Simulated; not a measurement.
# Charge state +1 of H_i (bond centre, by Cl) in AgCl (Fm-3m), part 2 of 2

How does the lattice of AgCl (Fm-3m) respond to H_i (bond centre, by Cl) at charge +1, and which states lie at the filling edge? The model is a cell of 54 host atoms with 1 H put in.

Plane-wave PAW DFT, r2SCAN; relaxation and single points of a defect supercell at fixed charge in a uniform background.

So far: The structure; Relaxation, r2SCAN.

### Step 3. Levels and charges at this geometry

Level of this step: plane-wave PAW DFT, r2SCAN; single point of a charged defect supercell on the structure relaxed with r2SCAN; PAW set soft_1.

Defect states can disperse in a cell of this size, so the energy is taken again at a 2×2×2 shifted mesh, on the relaxed structure. This run also reports how far each state near the gap is spread.

The sampling is now a 2×2×2 shifted mesh.

The input, qp1.point/input.yaml:

```yaml
crystal:
  checkpoint: "../qp1.relax.run"
  host: checkpoint
total_charge: 1
basis:
  ecutwfc: 500
  xc_grid: 2
hamiltonian:
  xc: r2scan
  pseudopotentials: { kind: paw, paw: { folder: soft_1 } }
kpoints:
  mp_grid: { grid: [2, 2, 2], shift: [0.5, 0.5, 0.5] }
scf:
  occupations: { method: fermi_dirac, width: 0.01 }
  max_iter: 60
output:
  forces: true
  eigenvalues: true
  charged_corrections:
    epsilon: 5.33
    static_epsilon: 16.41
    defect_position: [0.416667, 0.583333, 0.583333]
  eigenstates: { localisation: true }
  populations: true
  band_densities: [{ bands: [v1, v1] }, { bands: [c1, c1] }]
  write_density: true
  write_potential: true
  volumetric_format: npy
checkpoint:
  read: "../qp1.relax.run"
  write: "../qp1.point.run"
  compress: false
  write_wavefunctions: false
  write_every: 100000
```

Launch:

```console
$ dft run input.yaml --threads 4 --pin off --max-ram 15073MiB --backend cpu --events-out ev --progress --plain --runs-dir out
```

Numbers of over 12 decimals in the logs are rounded to 6 here.

Output:

```text
[...]
crystal.checkpoint: the structure is that of <dir>, a `relax` run, at its step 6: its result, under r2scan at a charge of 1 e; 55 atoms read, 0 with a starting moment; crystal.structure_sha256 for this input is
[...]
Crystal: 55 atoms, lattice volume = 1151.026 Å³
Basis set: ecut = 500 eV, 29123 PW (Γ), exchange–correlation on 180×180×180 points (8 copies of the dense FFT grid, shifted against one another)
Bands: 422, of which v1, the nominal top of the filled ones, is band 351 counted from 1 (350 counted from 0)
Symmetry: 1 space group operations
[...]
k-points: 4 of 8 (time reversal used)
[...]
Stability of the state it starts from, as read at its close in the unpolarized treatment: not read negative (Ritz values of 1 − χ₀K, real part plus size of imaginary part, from 0.99 to 1.6, by its mixing steps under no symmetry)
[...]
SCF iter   6: F=-234620.981290 eV  HF=-234620.981290 eV  |F-HF|=4.42e-9  |Δ(HF+E_count)|=   3.74e-8  Δρ=2.08e-6  dr2=4.59e-8  dr2_τ=3.60e-9  ethr=1.42e-11  ⟨swp⟩=9.2  Hψ=12277  notcnv=0
SCF 1 converged in 6 iterations: F = -234620.981290 eV  dr2 = 4.59e-8
[...]
SCF converged after 6 iterations
Free energy (F): -234620.981290 eV
[...]
Internal energy: -234620.981290 eV  (E = F + TS)
E sigma→0 (E₀):  -234620.981290 eV
Fermi energy:    8.596975 eV
[...]
--- Forces (eV/Å), atoms counted from 1 ---
  atom   1  Ag     0.00023183     0.00143081     0.00129022
  atom   2  Cl    -0.00058913    -0.00187479    -0.00132977
  [... 9 atoms left out ...]
  atom  12  Cl     0.00040231     0.00089032    -0.00534678
  [... 3 atoms left out ...]
  atom  16  Cl     0.00135106    -0.00614921     0.00150385
  [... 11 atoms left out ...]
  atom  28  Cl    -0.00981613    -0.00012532     0.00116277
  atom  29  Ag    -0.00363683    -0.00506919    -0.00282112
  atom  30  Cl    -0.00073889     0.00782089    -0.00288673
  [... 2 atoms left out ...]
  atom  33  Ag    -0.00465091    -0.00216070    -0.00592983
  atom  34  Cl     0.00040376    -0.00281193     0.00795235
  atom  35  Ag    -0.00826791     0.00809718     0.00711057
  [... 11 atoms left out ...]
  atom  47  Ag     0.01012871     0.00084441     0.00595370
  [... 7 atoms left out ...]
  atom  55  H      0.01620093    -0.00229483    -0.00219230
  max |Σ_I F_I| component: 6.21e-4 eV/Å
--- Charged-cell corrections in eV (Makov–Payne, q = +1.000 e, ε = 5.330 of the electrons, 16.410 with the ions) ---
[...]
E_corr1          = +0.372282  (monopole, q²α_M/2εL)
  F Makov-Payne    = n/a  (the rows are of the electrons' constant alone; dft place-levels tells what screens the charge)
[...]
--- Band table (eV) ---
[...]
[... further k-points left out ...]
--- Löwdin populations: 55 sites ---
  site symbol       q [e]
     0     Ag     18.3866
     1     Cl      7.5176
  [... 9 atoms left out ...]
    11     Cl      7.5185
  [... 3 atoms left out ...]
    15     Cl      7.5184
  [... 11 atoms left out ...]
    27     Cl      7.1359
    28     Ag     18.3950
    29     Cl      7.5188
  [... 2 atoms left out ...]
    32     Ag     18.3950
    33     Cl      7.5188
    34     Ag     18.3156
  [... 11 atoms left out ...]
    46     Ag     18.3950
  [... 7 atoms left out ...]
    54      H      0.8419
  spilling = 0.002889 (of n_electrons = 702.000000)
--- Band densities, each state counted as filled ---
  window                                       electrons  max residual (eV)  cut levels
  bands: [v1, v1]                               2.000000             2.1e-9           0
  bands: [c1, c1]                               2.000000             8.4e-5           0
```

Elapsed: 4.9 min, on 4 threads of Arm Neoverse V1, shared host; peak memory 9.8 GiB.

In the SCF lines HF is the Harris–Foulkes energy and dr2 the Hartree energy of the density residual, in eV; the loop may stop once dr2 is under the threshold and the program's other checks hold. Hψ counts applications of the Hamiltonian.

Under r2SCAN at a 2×2×2 shifted mesh the largest force component on this structure is 0.02 eV/Å.

States next to the filling edge at the first k-point, on the run's own zero (eigenstates.tsv). The participation number counts the atoms that a state is spread over, of 55; bands count from 0.

| spin | band | energy (eV) | occupation | participation | largest share on | share |
| --- | --- | --- | --- | --- | --- | --- |
| both | 345 | 7.539 | 2.00 | 44.0 | Ag1 | 0.05 |
| both | 346 | 7.649 | 2.00 | 41.5 | Ag1 | 0.04 |
| both | 347 | 7.650 | 2.00 | 43.7 | Ag1 | 0.06 |
| both | 348 | 7.668 | 2.00 | 40.7 | Ag1 | 0.04 |
| both | 349 | 7.694 | 2.00 | 45.3 | Ag41 | 0.03 |
| both | 350 | 7.707 | 2.00 | 38.8 | Ag9 | 0.04 |
| both | 351 | 9.484 | 0.00 | 48.3 | Ag35 | 0.05 |
| both | 352 | 10.447 | 0.00 | 10.8 | H55 | 0.19 |
| both | 353 | 11.236 | 0.00 | 50.9 | Ag31 | 0.03 |
| both | 354 | 11.393 | 0.00 | 36.7 | Ag31 | 0.04 |
| both | 355 | 11.407 | 0.00 | 38.3 | Ag53 | 0.06 |

Under r2SCAN at the first k-point of a 2×2×2 shifted mesh, the highest filled state is spread over 39 of 55 atoms, and the lowest empty one, 1.78 eV above it, is spread over 48 of 55 atoms.

Löwdin populations of the atoms near the centre, and their excess over far atoms of the same element, which can also hold differences between inequivalent host sites (the log counts sites from 0):

```csv
atom,distance from the centre (Å),electrons,excess
H55,0.14,0.842,-
Cl28,1.50,7.136,-0.382
Ag35,1.74,18.316,-0.076
Cl30,2.99,7.519,0.001
Cl34,2.99,7.519,0.001
Cl12,3.00,7.519,0.001
Cl16,3.00,7.518,0.000
Ag29,3.23,18.395,0.003
```

Smooth density of the highest filled band in the ac plane at fractional y = 0.583, through the centre, with atoms of H within 0.45 Å of it.

Ten steps, logarithmic in the rise over the least value, from '0' (0.00 × 1e-2 Å⁻³) to '9' (1.28 × 1e-2 Å⁻³), each cell a mean:
```
565300111001465200000157752000001
023210000000132100000013432000000
124432000002333210000135665200000
135775200002355542000135788621000
125787510000235665211113688752111
542467520010002566424554357764235
665224420011000245425776533554246
665300110000000022212567631122114
588510000000000000100158852000001
134310000000000000000013542000000
346653100000000000000135664200001
257886410000000000000135788620000
136898630000000110000013688752011
553477752221100111000122256764245
776335542454210000001234423554247
665312221243331000000244331232114
588510000001342000000035531001001
134420000000121000000011221000000
356652100001344320000023443100001
357986410001356764100024677520000
236999741111136887411112589862001
554689862553323677524555357874133
577346763587552355525777633554246
765413442266564112213666642122126
```
Columns run along a (11.8 Å), rows up along c (11.8 Å). Atoms in or near the plane, at fractional coordinates: H at (0.43, 0.57).

Smooth density of the lowest empty band in the ac plane at fractional y = 0.583, through the centre, with atoms of H within 0.45 Å of it.

Ten steps, logarithmic in the rise over the least value, from '0' (0.00 Å⁻³) to '9' (0.16 Å⁻³), each cell a mean:
```
111110000111111211110000000000111
110000001100001111111000000000111
000000011110000001111000000000111
000122102221013210011100000000011
100134312444213431001110011100011
100023312555531332000111000000011
000001102456654111000000100000011
101100002466666421000100111000011
111110012457887642100111111100011
000000001246899753210000000000000
000000000123589753210000000000000
000000000000013321000000000000000
000011000000024554200000001100000
000000000010002454200010000000000
000000000001100011000110000000000
000000000000011100001110000000000
000000000010001111111110000000000
000000000010000011111100000000000
000000000110000000011000000000100
000010001111000000000000010001111
100011000111111110000000000111111
110000000121111110000000000111111
111100000111111110000000000011111
111110000111111111000000000001111
```
Columns run along a (11.8 Å), rows up along c (11.8 Å). Atoms in or near the plane, at fractional coordinates: H at (0.43, 0.57).

Valence density in the ac plane at fractional y = 0.583, through the centre, with atoms of H within 0.45 Å of it. It is the smooth field of the valence electrons, not physical close to the nuclei.

Ten even steps from '0' (0.0 e/Å³) to '9' (1.9 e/Å³), each cell a mean:
```
133100000001331000000013310000000
001100000000011000000000110000000
001110000000011100000000111000000
001343100000123321000000234310000
001355420000124553100000135531000
211134421111112443111221113331112
762111111123211111101476211111114
795100000011210000000279520000002
233100000000110000000013310000000
001100000000133100000000110000000
001110000000136310000000111000000
001343100000013421000000233210000
001355310000012432100000135421000
211123321111001232100111113331112
863111111134310111100234211111014
796200000025531000000136420000002
233100000002321000000012320000000
001100000000011000000000110000000
001110000000011100000000111000000
002343100000013321000000233210000
001355310000013443100000134421000
211134321122111233111111112321112
862111111148731011101365211111014
795100000027962000000268510000002
```
Columns run along a (11.8 Å), rows up along c (11.8 Å). Atoms in or near the plane, at fractional coordinates: H at (0.43, 0.57).

From the caveats of place-levels on the r2SCAN run of this state at a 2×2×2 shifted mesh, each cut to its opening words:

- charge +1: it parts from the run at its places by a charge that spreads by about 2.5 Å along one vector (1.7 Å or more is wide), by its potential at epsilon 5.33, taken [...]
- charge +1: its alignment with the host at atomic sites is doubtful: the cell is too small to show whether the defect's potential has decayed: take a larger one

### Step 4. Outcome

```yaml
charge: +1
total_moment: none, the run has no spin polarisation
energy_gained_in_the_first_finished_relaxation_of_this_state_as_set_up: 1.25 eV, from the start as set up
largest_displacement_from_the_places_given_at_the_start: 0.35 Å
neighbours_of_h55: Cl 1.36, Ag 1.88, Cl 3.05, Cl 3.05, Cl 3.07, Cl 3.07 Å
highest_filled_state_at_the_first_k_point: spread over 39 of 55 atoms
lowest_empty_state_at_the_first_k_point: 1.78 eV above it, spread over 48 of 55 atoms
```

In words: At charge +1 the cell relaxes by 1.25 eV from its start (a figure that depends in part on that start) in its first finished relaxation; after the last one (r2SCAN) atoms stand up to 0.35 Å from the places given at the start; at the first k-point the highest filled state is spread over 39 of 55 atoms and the lowest empty one lies 1.78 eV above it. place-levels (r2SCAN) holds charge +1 at 0 μB, and puts (+1/0) at 1.43 eV (no change of the lowest state) above the valence top, with a gap of 1.47 eV. The energy fell by 1.246 eV from the randomly displaced start; against the sites as typed, Ag35 ends farthest off, by 0.35 Å, once the mean shift is taken out. Against a neutral run at the same places, place-levels reads the difference in charge as wide (2.54 Å where it is widest against the cell, wide from 1.66 Å); the carrier so read can be that of either run. Limits: r2SCAN makes the gap too small and tends to spread out bound carriers; spin–orbit coupling, which can matter with heavy atoms, is left out.

[Logs are printed without paths, hosts, clocks, repeated set-up lines and the standing remarks that a program may print on its own settings, such as how far it seeks lower states.]

[Hosts, paths, dates, database ids (printed as entryN), source tags and the programs' standing remarks are cut or masked in the printed files.]

[A defect's name tells the site on which it was built; relaxed atoms can leave that site.]

[For some hosts the program warned that the k-mesh of the response run may be too coarse for force constants and the static dielectric constant; such warnings are not shown here.]
